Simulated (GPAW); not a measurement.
# O K-edge XANES of BaO (P6_3/mmc)

What does one-electron theory with a core hole give for the O K edge of BaO (P6_3/mmc)?

Calculated with GPAW 26.7.0; X-ray absorption from dipole matrix elements to empty bands, plane-wave PAW LDA.

**1. The starting structure**

The structure is hexagonal, space group P6_3/mmc (No. 194). The conventional cell has a = 3.819 Å, b = 3.819 Å, c = 6.654 Å, α = 90.00°, β = 90.00°, γ = 120.00°. Nearest to Ba lie 6 O at 2.76 Å. Nearest to O lie 6 Ba at 2.76 Å. Farther neighbours and most contacts between anions are not listed.

Coordinates:

```
Ba O
1.0
     3.81863    0.00000    0.00000
    -1.90932    3.30703    0.00000
     0.00000    0.00000    6.65420
Ba O
2 2
Cartesian
  1.9093 1.1023 4.9906
  0.0000 2.2047 1.6635
  0.0000 0.0000 0.0000
  0.0000 0.0000 3.3271
```

**2. Ground state of the crystal**

A plain self-consistent run shows whether there is a gap, which decides the set-up of the core-hole run.

scf.py reads:

```python
import numpy as np
from ase import Atoms
from ase.parallel import parprint, paropen
from gpaw import GPAW, PW, FermiDirac, Mixer, MixerDif, setup_paths
from gpaw.test import gen
setup_paths.insert(0, '.')
gen('O', name='nch1s', xcname='LDA', corehole=(1, 0, 0), write_xml=True)
from gpaw.mpi import world
world.barrier()

atoms = Atoms('Ba2O2',
    cell=[[3.81863346, 0, 0],
     [-1.90931673, 3.30703359, 0],
     [0, 0, 6.65419919]],
    scaled_positions=[[0.66666667, 0.33333333, 0.75],
     [0.33333333, 0.66666667, 0.25],
     [0, 0, 0],
     [0, 0, 0.5]],
    pbc=True)
atoms.calc = calc = GPAW(legacy_gpaw=True, mode=PW(500), xc='LDA', setups={2: 'nch1s'},
    kpts={'size': (8, 8, 4), 'gamma': True}, occupations=FermiDirac(0.05),
    charge=0, mixer=Mixer(0.1, 5, 50), maxiter=150,
    convergence={'density': 0.0001}, txt='scf.txt')
energy = atoms.get_potential_energy() + calc.get_reference_energy()
ef = calc.get_fermi_level()
out = dict(energy=energy, fermi=ef, forces=atoms.get_forces().tolist())
parprint(f'all-electron energy {energy:.4f} eV, Fermi level {ef:.4f} eV')
ev = np.array([[calc.get_eigenvalues(k, s) for k in range(len(calc.get_ibz_k_points()))] for s in range(calc.get_number_of_spins())])
out['homo'], out['lumo'], out['counts'] = ev[ev < ef].max(), ev[ev > ef].min(), sorted(set((ev < ef).sum((0, 2)).tolist()))
out['filled'] = (ev[:, 0] < ef).sum(1).tolist()
import json
with paropen('out.json', 'w') as f:
    json.dump(out, f)
```

On the command line:

```console
$ OMP_NUM_THREADS=1 mpirun -n 2 gpaw python scf.py
```

Numbers of over 12 decimals in the logs are rounded to 6 here.

Output:

```text
Input parameters:
  convergence: {density: 0.0001}
  kpts: {gamma: True,
         size: (8, 8, 4)}
  maxiter: 150
  mixer: {backend: pulay,
          beta: 0.1,
          method: separate,
          nmaxold: 5,
          weight: 50}
  mode: {ecut: 500.0,
         name: pw}
  occupations: {fixmagmom: False,
                name: fermi-dirac,
                width: 0.05}
  setups: {2: nch1s}

Initialize ...

[... PAW data sets ...]

Reference energy: -446271.363242  # eV

Spin-paired calculation

[... convergence settings ...]
Symmetries present (total): 4
  [... symmetry matrices ...]

256 k-points: 8 x 8 x 4 Monkhorst-Pack grid + [1/16,1/16,1/8]
78 k-points in the irreducible part of the Brillouin zone
       k-points in crystal coordinates                weights
   0:     0.00000000    0.00000000    0.00000000          1/256
   1:     0.00000000    0.00000000    0.25000000          2/256
   2:     0.00000000    0.00000000    0.50000000          1/256
   3:     0.00000000    0.12500000   -0.25000000          2/256
   4:     0.00000000    0.12500000    0.00000000          2/256
   5:     0.00000000    0.12500000    0.25000000          2/256
   6:     0.00000000    0.12500000    0.50000000          2/256
   7:     0.00000000    0.25000000   -0.25000000          2/256
   8:     0.00000000    0.25000000    0.00000000          2/256
   9:     0.00000000    0.25000000    0.25000000          2/256
          ...
  77:     0.50000000    0.50000000    0.50000000          2/256

Wave functions: Plane wave expansion
  Cutoff energy: 500.000 eV
  Number of coefficients (min, max): 2071, 2151
  Pulay-stress correction: 0.000000 eV/Ang^3 (de/decut=0.000000)
  Using FFTW library
  Wavefunction extrapolation:
    Improved wavefunction reuse through dual PAW basis

Occupation numbers: Fermi-Dirac:
  width: 0.0500  # eV

Eigensolver
   Davidson(niter=2)

Densities:
  Coarse grid: 20*20*35 grid
  Fine grid: 40*40*70 grid
  Total Charge: 0.000000

Density mixing:
  Method: separate
  Backend: pulay
  Linear mixing parameter: 0.1
  old densities: 5
  Width of damping distribution: 1.1
  Damping of long wavelength oscillations: 50

[... Hamiltonian set-up ...]
Number of atoms: 4
Number of atomic orbitals: 18
Number of bands in calculation: 18
Number of valence electrons: 32
Bands to converge: occupied

... initialized

Initializing position-dependent things.

Density initialized from atomic densities
Creating initial wave functions:
  18 bands from LCAO basis set

             Ba

       O
         Ba

       O

Atomic positions and initial magnetic moments

Positions:
   0 Ba     1.909317    1.102345    4.990649    ( 0.0000,  0.0000,  0.0000)
   1 Ba    -0.000000    2.204689    1.663550    ( 0.0000,  0.0000,  0.0000)
   2 O      0.000000    0.000000    0.000000    ( 0.0000,  0.0000,  0.0000)
   3 O      0.000000    0.000000    3.327100    ( 0.0000,  0.0000,  0.0000)

Unit cell:
           periodic     x           y           z      points  spacing
  1. axis:    yes    3.818633    0.000000    0.000000    20     0.1654
  2. axis:    yes   -1.909317    3.307034    0.000000    20     0.1654
  3. axis:    yes    0.000000    0.000000    6.654199    35     0.1901

  Lengths:   3.818633   3.818633   6.654199
  Angles:   90.000000  90.000000 120.000000

Effective grid spacing dv^(1/3) = 0.1817

iter:   1   -29.226615
iter:   2   -27.229007   -0.65  -0.88
iter:   3   -25.936320   -0.63  -1.01
iter:   4   -25.821330   -1.82  -1.27
iter:   5   -25.765298   -1.92  -1.57
iter:   6   -25.959704   -1.39  -2.05
iter:   7   -25.818054   -2.53  -1.60
iter:   8   -25.767143   -2.26  -1.82
iter:   9   -25.772266   -4.02  -2.36
iter:  10   -25.765767c  -3.00  -2.28
iter:  11   -25.765758c  -4.50  -3.12
iter:  12   -25.765700c  -5.46  -3.24
iter:  13   -25.766770c  -3.85  -3.40
iter:  14   -25.765926c  -3.76  -2.72
iter:  15   -25.765729c  -5.31  -3.09
iter:  16   -25.765700c  -5.58  -3.33
iter:  17   -25.765682c  -5.51  -3.53
iter:  18   -25.765684c  -6.57  -4.54c
iter:  19   -25.765682c  -6.76  -4.07c
iter:  20   -25.765682c  -7.33  -4.61c
iter:  21   -25.765683c  -7.21  -4.84c
iter:  22   -25.765682c  -6.92  -4.25c
iter:  23   -25.765682c  -7.35  -4.86c
iter:  24   -25.765682c  -7.48c -4.61c

Converged after 24 iterations.

Dipole moment: (-0.000000, -0.000000, 0.000000) |e|*Ang

Energy contributions relative to reference atoms: (reference = -446271.363242)

Kinetic:        +13.643767
Potential:       -9.070926
External:        +0.000000
XC:             -30.311688
Entropy (-ST):   -0.000000
Local:           -0.026835
SIC:             +0.000000
--------------------------
Free energy:    -25.765682
Extrapolated:   -25.765682

Showing only first 2 kpts
 Kpt  Band  Eigenvalues  Occupancy
  0    14      6.05695    2.00000
  0    15      6.93834    2.00000
  0    16      9.83787    0.00000
  0    17     10.72685    0.00000

  1    14      6.02152    2.00000
  1    15      6.45230    2.00000
  1    16     10.33349    0.00000
  1    17     10.79232    0.00000

Fermi level: 8.23164

Gap: 2.272 eV
Transition (v -> c):
  (s=0, k=0, n=15, [0.00, 0.00, 0.00]) -> (s=0, k=75, n=16, [0.50, 0.50, 0.00])
Direct/indirect transitions are different
Direct gap: 2.363 eV
Transition at: (s=0, k=75, n=15, [0.50, 0.50, 0.00])

Forces in eV/Ang:
  0 Ba    0.00000    0.00001    0.00003
  1 Ba    0.00000   -0.00001   -0.00003
  2 O     0.00000    0.00000    0.00000
  3 O     0.00000    0.00000    0.00000
Scalar-relativistic atomic LDA calculation for O (Oxygen, Z=8)
Core hole in 1s state (1s occupation: 2.0)
300 radial gridpoints.
|------------------------------------------------|
|------------------------------------------------|
[... the atom generator's iteration count ...]

Energy contributions:
-------------------------
Kinetic:      +74.266897
XC:            -7.772280
Potential:   -141.018865
-------------------------
Total:        -74.524248

state      eigenvalue         ekin         rmax
-----------------------------------------------
1s^2.0 :   -18.772897    28.821965        0.130
2s^2.0 :    -0.872866     3.204810        0.874
2p^4.0 :    -0.337925     2.553337        0.813
-----------------------------------------------
(units: Bohr and Hartree)

Generating PAW setup
Kinetic energy of the core from tauc = 57.689706
Cutoffs:
rc(s)=1.300
rc(p)=1.130
rc(d)=1.170
rc(vbar)=1.300
rc(comp)=1.260
rc(nct)=1.300

Kinetic energy of the core states: 57.643930
Charge: 0.0
Core electrons: 2.0
Valence electrons: 6.0
Pseudo-core charge: 0.000776
Shape function alpha=6.299
Pseudo-electron charge 5.666261
state    eigenvalue         norm
--------------------------------
2s(2) :    -0.872866     1.079797
*s    :     0.127134
2p(4) :    -0.337925     0.876472
*p    :     0.662075
*d    :     0.000000
--------------------------------

Diagonalizing with gridspacing h=0.050

state   all-electron     PAW
-------------------------------
2s:      -0.872866    -0.873954
2p:      -0.337925    -0.341740
*d:                    0.050276
*f:                    0.077289
-------------------------------
all-electron energy -446297.1289 eV, Fermi level 8.2316 eV
```

Elapsed: 62 s, on 2 MPI ranks of Arm Neoverse N1, shared host; peak memory 0.22 GiB; 2.1 min of CPU time.

The mesh shows a gap of 2.27 eV, so the hole is first treated in a charged cell, without the excited electron.

**3. Spectrum without a core hole, O atom 3**

This cheap baseline ignores the attraction of the hole: it shows the absorber's empty states as they are in the ground state. The data set with a hole of occupation 0 only carries the core orbital.

The absorber has 6 Ba at 2.76 Å (octahedral, site symmetry -3m).

xas.py reads:

```python
import numpy as np
from ase import Atoms
from ase.parallel import parprint, paropen
from gpaw import GPAW, PW, FermiDirac, Mixer, MixerDif, setup_paths
from gpaw.test import gen
setup_paths.insert(0, '.')
gen('O', name='nch1s', xcname='LDA', corehole=(1, 0, 0), write_xml=True)
from gpaw.mpi import world
world.barrier()

atoms = Atoms('Ba2O2',
    cell=[[3.81863346, 0, 0],
     [-1.90931673, 3.30703359, 0],
     [0, 0, 6.65419919]],
    scaled_positions=[[0.66666667, 0.33333333, 0.75],
     [0.33333333, 0.66666667, 0.25],
     [0, 0, 0],
     [0, 0, 0.5]],
    pbc=True)
atoms.calc = calc = GPAW(legacy_gpaw=True, mode=PW(500), xc='LDA', setups={2: 'nch1s'},
    kpts={'size': (8, 8, 4), 'gamma': True}, occupations=FermiDirac(0.02),
    charge=0, mixer=Mixer(0.1, 5, 50), maxiter=150,
    convergence={'density': 0.0001}, txt='scf.txt')
energy = atoms.get_potential_energy() + calc.get_reference_energy()
ef = calc.get_fermi_level()
out = dict(energy=energy, fermi=ef, forces=atoms.get_forces().tolist())
parprint(f'all-electron energy {energy:.4f} eV, Fermi level {ef:.4f} eV')
ev = np.array([[calc.get_eigenvalues(k, s) for k in range(len(calc.get_ibz_k_points()))] for s in range(calc.get_number_of_spins())])
out['homo'], out['lumo'], out['counts'] = ev[ev < ef].max(), ev[ev > ef].min(), sorted(set((ev < ef).sum((0, 2)).tolist()))
out['filled'] = (ev[:, 0] < ef).sum(1).tolist()

from ase.units import Ha
from gpaw.xas import dipole_matrix_elements
nb = int(calc.get_number_of_electrons() / 2) + 53
top, nb = nb, nb + 8 + nb // 12
nscf = calc.fixed_density(kpts={'size': (6, 6, 3), 'gamma': True}, nbands=nb,
    convergence={'bands': top, 'eigenstates': 1e-5}, maxiter=60, txt='nscf.txt')
cell = atoms.cell.array
ops = [cell.T @ U.T @ np.linalg.inv(cell.T) for U in nscf.wfs.kd.symmetry.op_scc]
filled = [16]  # bands filled in the ground state, by spin
E = np.arange(-25, 34, 0.1)
fwhm = np.interp(E, [4, 25], [0.9, 3.5])
Y, X, zero, highest = 0, 0, 1e9, 1e9
for spin in range(nscf.get_number_of_spins()):
    wfs = nscf.wfs
    A = dipole_matrix_elements(wfs.setups[2])
    eps = np.zeros((wfs.kd.nibzkpts, nb))
    d = np.zeros((3, A.shape[1], wfs.kd.nibzkpts, nb), complex)
    for kpt in wfs.kpt_u:
        if kpt.s == spin and 2 in kpt.P_ani:
            eps[kpt.k] = kpt.eps_n * Ha
            d[:, :, kpt.k] = (kpt.weight * wfs.nspins / 2) ** 0.5 * np.inner(A, kpt.P_ani[2])
    world.sum(eps)
    world.sum(d)
    T = np.einsum('amkn,bmkn->abkn', d, d.conj()).real
    T = sum(np.einsum('ai,ijkn,bj->abkn', R, T, R) for R in ops) / len(ops)
    empty = np.ones_like(eps, bool) & (np.arange(nb) >= filled[spin])
    zero, highest = min(zero, eps[empty].min()), min(highest, eps[:, top - 1].min())
    lines = [(eps, T, empty)] if spin == 0 else lines + [(eps, T, empty)]
for eps, T, empty in lines:
    f = np.einsum('aakn->akn', T).reshape(3, -1)
    x = eps.ravel() - zero
    w = np.interp(x, E, fwhm) / 2.35482
    g = np.exp(-0.5 * ((E[:, None] - x) / w) ** 2) / (w * (2 * np.pi) ** 0.5)
    Y = Y + (f * empty.ravel()) @ g.T
    X = X + (f * ~empty.ravel()) @ g.T
out.update(E=E.round(2).tolist(), xas=Y.tolist(), xes=X.tolist(), zero=zero, valid=highest - zero, nk=len(eps), nb=nb)
for i in range(0, len(E), 10):
    parprint(f'{E[i]:7.2f}', *(f'{v:10.3e}' for v in Y[:, i]))
import json
with paropen('out.json', 'w') as f:
    json.dump(out, f)
```

On the command line:

```console
$ OMP_NUM_THREADS=1 mpirun -n 2 gpaw python xas.py
```

Output:

```text
Input parameters:
  convergence: {density: 0.0001}
  kpts: {gamma: True,
         size: (8, 8, 4)}
  maxiter: 150
  mixer: {backend: pulay,
          beta: 0.1,
          method: separate,
          nmaxold: 5,
          weight: 50}
  mode: {ecut: 500.0,
         name: pw}
  occupations: {fixmagmom: False,
                name: fermi-dirac,
                width: 0.02}
  setups: {2: nch1s}

Initialize ...

[...]
*p    :     0.662075
*d    :     0.000000
--------------------------------

Diagonalizing with gridspacing h=0.050

state   all-electron     PAW
-------------------------------
2s:      -0.872866    -0.873954
2p:      -0.337925    -0.341740
*d:                    0.050276
*f:                    0.077289
-------------------------------
all-electron energy -446297.1289 eV, Fermi level 8.0030 eV
[...]
32.00  5.698e-05  5.698e-05  5.672e-05
  33.00  5.841e-05  5.841e-05  5.279e-05
[key lines of the parts left out:]
Converged after 24 iterations.
Dipole moment: (-0.000000, -0.000000, 0.000000) |e|*Ang
Free energy:    -25.765682
Fermi level: 8.00296
```

Wall time 2 min (2 MPI ranks); peak memory 0.32 GiB.

The O K spectrum, O atom 3, no core hole (energy from the lowest empty level; intensity scaled to a mean of 1 over the first 20 eV; polarised curves are means over the symmetry-equivalent atoms):

| E (eV) | isotropic | ε ⊥ c | ε ∥ c |
| --- | --- | --- | --- |
| -2.0 | 0.00 | 0.00 | 0.00 |
| -1.5 | 0.00 | 0.00 | 0.00 |
| -1.0 | 0.00 | 0.00 | 0.00 |
| -0.5 | 0.00 | 0.00 | 0.00 |
| 0.0 | 0.03 | 0.01 | 0.07 |
| 0.5 | 0.19 | 0.05 | 0.48 |
| 1.0 | 0.42 | 0.15 | 0.95 |
| 1.5 | 0.72 | 0.48 | 1.20 |
| 2.0 | 1.24 | 1.18 | 1.37 |
| 2.5 | 1.54 | 1.85 | 0.91 |
| 3.0 | 1.59 | 2.09 | 0.59 |
| 3.5 | 1.59 | 1.99 | 0.81 |
| 4.0 | 1.61 | 1.67 | 1.50 |
| 4.5 | 1.78 | 1.79 | 1.77 |
| 5.0 | 2.06 | 2.20 | 1.79 |
| 5.5 | 2.04 | 2.11 | 1.90 |
| 6.0 | 1.68 | 1.56 | 1.93 |
| 6.5 | 1.42 | 1.29 | 1.70 |
| 7.0 | 1.20 | 1.09 | 1.43 |
| 7.5 | 0.88 | 0.76 | 1.13 |
| 8.0 | 0.62 | 0.49 | 0.87 |
| 8.5 | 0.61 | 0.45 | 0.91 |
| 9.0 | 0.75 | 0.56 | 1.12 |
| 9.5 | 0.84 | 0.69 | 1.15 |
| 10.0 | 0.88 | 0.84 | 0.98 |
| 10.5 | 0.92 | 0.97 | 0.82 |
| 11.0 | 0.91 | 0.99 | 0.76 |
| 11.5 | 0.84 | 0.88 | 0.74 |
| 12.0 | 0.75 | 0.77 | 0.71 |
| 12.5 | 0.71 | 0.72 | 0.69 |
| 13.0 | 0.77 | 0.79 | 0.73 |
| 13.5 | 0.89 | 0.91 | 0.85 |
| 14.0 | 1.01 | 1.03 | 0.98 |
| 14.5 | 1.06 | 1.07 | 1.03 |
| 15.0 | 1.02 | 1.03 | 1.00 |
| 15.5 | 0.94 | 0.95 | 0.93 |
| 16.0 | 0.88 | 0.89 | 0.86 |
| 16.5 | 0.84 | 0.86 | 0.80 |
| 17.0 | 0.81 | 0.85 | 0.73 |
| 17.5 | 0.77 | 0.83 | 0.65 |
| 18.0 | 0.72 | 0.79 | 0.57 |
| 18.5 | 0.67 | 0.75 | 0.52 |
| 19.0 | 0.65 | 0.72 | 0.50 |
| 19.5 | 0.66 | 0.73 | 0.54 |
| 20.0 | 0.71 | 0.76 | 0.62 |
| 20.5 | 0.78 | 0.81 | 0.72 |
| 21.0 | 0.84 | 0.85 | 0.83 |
| 21.5 | 0.89 | 0.87 | 0.93 |
| 22.0 | 0.90 | 0.86 | 0.99 |
| 22.5 | 0.89 | 0.83 | 1.00 |
| 23.0 | 0.86 | 0.81 | 0.96 |
| 23.5 | 0.82 | 0.79 | 0.89 |
| 24.0 | 0.78 | 0.77 | 0.81 |
| 24.5 | 0.74 | 0.74 | 0.73 |
| 25.0 | 0.70 | 0.71 | 0.67 |
| 25.5 | 0.66 | 0.67 | 0.63 |
| 26.0 | 0.63 | 0.63 | 0.62 |
| 26.5 | 0.61 | 0.59 | 0.63 |
| 27.0 | 0.60 | 0.56 | 0.67 |
| 27.5 | 0.61 | 0.55 | 0.72 |
| 28.0 | 0.63 | 0.56 | 0.77 |
| 28.5 | 0.65 | 0.57 | 0.81 |
| 29.0 | 0.68 | 0.60 | 0.84 |
| 29.5 | 0.70 | 0.62 | 0.84 |
| 30.0 | 0.70 | 0.64 | 0.82 |
| 30.5 | 0.69 | 0.65 | 0.78 |
| 31.0 | 0.67 | 0.64 | 0.72 |

Main maxima below 24 eV (height): 2.8 eV (1.61), 5.2 eV (2.10), 10.7 eV (0.93), 14.5 eV (1.06) and 22.0 eV (0.90). A K edge sees empty p states on the absorber.

The same matrix elements for filled bands give the O K emission of O atom 3 (ground-state approximation; energy from the lowest empty level, largest value 1):

| E (eV) | emission |
| --- | --- |
| -24.00 | 0.00 |
| -23.25 | 0.00 |
| -22.50 | 0.00 |
| -21.75 | 0.00 |
| -21.00 | 0.00 |
| -20.25 | 0.00 |
| -19.50 | 0.00 |
| -18.75 | 0.00 |
| -18.00 | 0.00 |
| -17.25 | 0.00 |
| -16.50 | 0.00 |
| -15.75 | 0.00 |
| -15.00 | 0.00 |
| -14.25 | 0.00 |
| -13.50 | 0.01 |
| -12.75 | 0.01 |
| -12.00 | 0.00 |
| -11.25 | 0.00 |
| -10.50 | 0.00 |
| -9.75 | 0.00 |
| -9.00 | 0.00 |
| -8.25 | 0.00 |
| -7.50 | 0.00 |
| -6.75 | 0.00 |
| -6.00 | 0.00 |
| -5.25 | 0.00 |
| -4.50 | 0.11 |
| -3.75 | 0.65 |
| -3.00 | 0.95 |
| -2.25 | 0.27 |
| -1.50 | 0.01 |
| -0.75 | 0.00 |
| 0.00 | 0.00 |
| 0.75 | 0.00 |
| 1.50 | 0.00 |
| 2.25 | 0.00 |
| 3.00 | 0.00 |

Emission maxima: -3.2 eV (1.00).

**4. Reference energy of the supercell**

The photon energy needs a difference of total energies, so the cell and mesh of the coming hole run are first run without a hole.

scf.py, as its differences from that of step 2:

```diff
@@ -10,13 +10,21 @@
 
-atoms = Atoms('Ba2O2',
-    cell=[[3.81863346, 0, 0],
-     [-1.90931673, 3.30703359, 0],
+atoms = Atoms('Ba6O6',
+    cell=[[0, 6.61406717, 0],
+     [-5.72795019, 3.30703359, 0],
      [0, 0, 6.65419919]],
-    scaled_positions=[[0.66666667, 0.33333333, 0.75],
-     [0.33333333, 0.66666667, 0.25],
+    scaled_positions=[[0.33333333, 0.66666667, 0.75],
+     [0.66666667, 0, 0.75],
+     [0, 0.33333333, 0.75],
+     [0.33333333, 0, 0.25],
+     [0.66666667, 0.33333333, 0.25],
+     [0, 0.66666667, 0.25],
      [0, 0, 0],
-     [0, 0, 0.5]],
+     [0.33333333, 0.33333333, 0],
+     [0.66666667, 0.66666667, 0],
+     [0, 0, 0.5],
+     [0.33333333, 0.33333333, 0.5],
+     [0.66666667, 0.66666667, 0.5]],
     pbc=True)
-atoms.calc = calc = GPAW(legacy_gpaw=True, mode=PW(500), xc='LDA', setups={2: 'nch1s'},
-    kpts={'size': (8, 8, 4), 'gamma': True}, occupations=FermiDirac(0.05),
+atoms.calc = calc = GPAW(legacy_gpaw=True, mode=PW(500), xc='LDA', setups={6: 'nch1s'},
+    kpts={'size': (3, 3, 3), 'gamma': True}, occupations=FermiDirac(0.02),
     charge=0, mixer=Mixer(0.1, 5, 50), maxiter=150,
```

On the command line:

```console
$ OMP_NUM_THREADS=1 mpirun -n 2 gpaw python scf.py
```

Output:

```text
Input parameters:
  convergence: {density: 0.0001}
  kpts: {gamma: True,
         size: (3, 3, 3)}
  maxiter: 150
  mixer: {backend: pulay,
          beta: 0.1,
          method: separate,
          nmaxold: 5,
          weight: 50}
  mode: {ecut: 500.0,
         name: pw}
  occupations: {fixmagmom: False,
                name: fermi-dirac,
                width: 0.02}
  setups: {6: nch1s}

Initialize ...

[...]
2s(2) :    -0.872866     1.079797
*s    :     0.127134
2p(4) :    -0.337925     0.876472
*p    :     0.662075
*d    :     0.000000
--------------------------------

Diagonalizing with gridspacing h=0.050

state   all-electron     PAW
-------------------------------
2s:      -0.872866    -0.873954
2p:      -0.337925    -0.341740
*d:                    0.050276
*f:                    0.077289
-------------------------------
all-electron energy -1338891.3920 eV, Fermi level 8.0348 eV
[key lines of the parts left out:]
Converged after 25 iterations.
Dipole moment: (0.000000, 0.000000, 0.000000) |e|*Ang
Free energy:    -77.302287
Fermi level: 8.03482
```

Elapsed: 3 min, on 2 MPI ranks; peak memory 0.32 GiB; 6.1 min of CPU time.

Reference energy: -1338891.392 eV with the cores included.

[end of part 1 of 3]

[Banner, clock and machine lines of the logs are left out without a mark of their own.]

[Logs are printed without paths, hosts, clocks, repeated set-up lines and the standing remarks that a program may print on its own settings, such as how far it seeks lower states.]

[Hosts, paths, dates, database ids (printed as entryN), source tags and the programs' standing remarks are cut or masked in the printed files.]

[Lists of maxima count a maximum above −3 eV only where it reaches 4 % of the highest in the window and stands out from its surroundings by 2 % of it (1.5 % where it reaches 55 %); shoulders and weaker maxima are passed over, and of the rest the first, up to two pre-edge ones and the few strongest are named.]
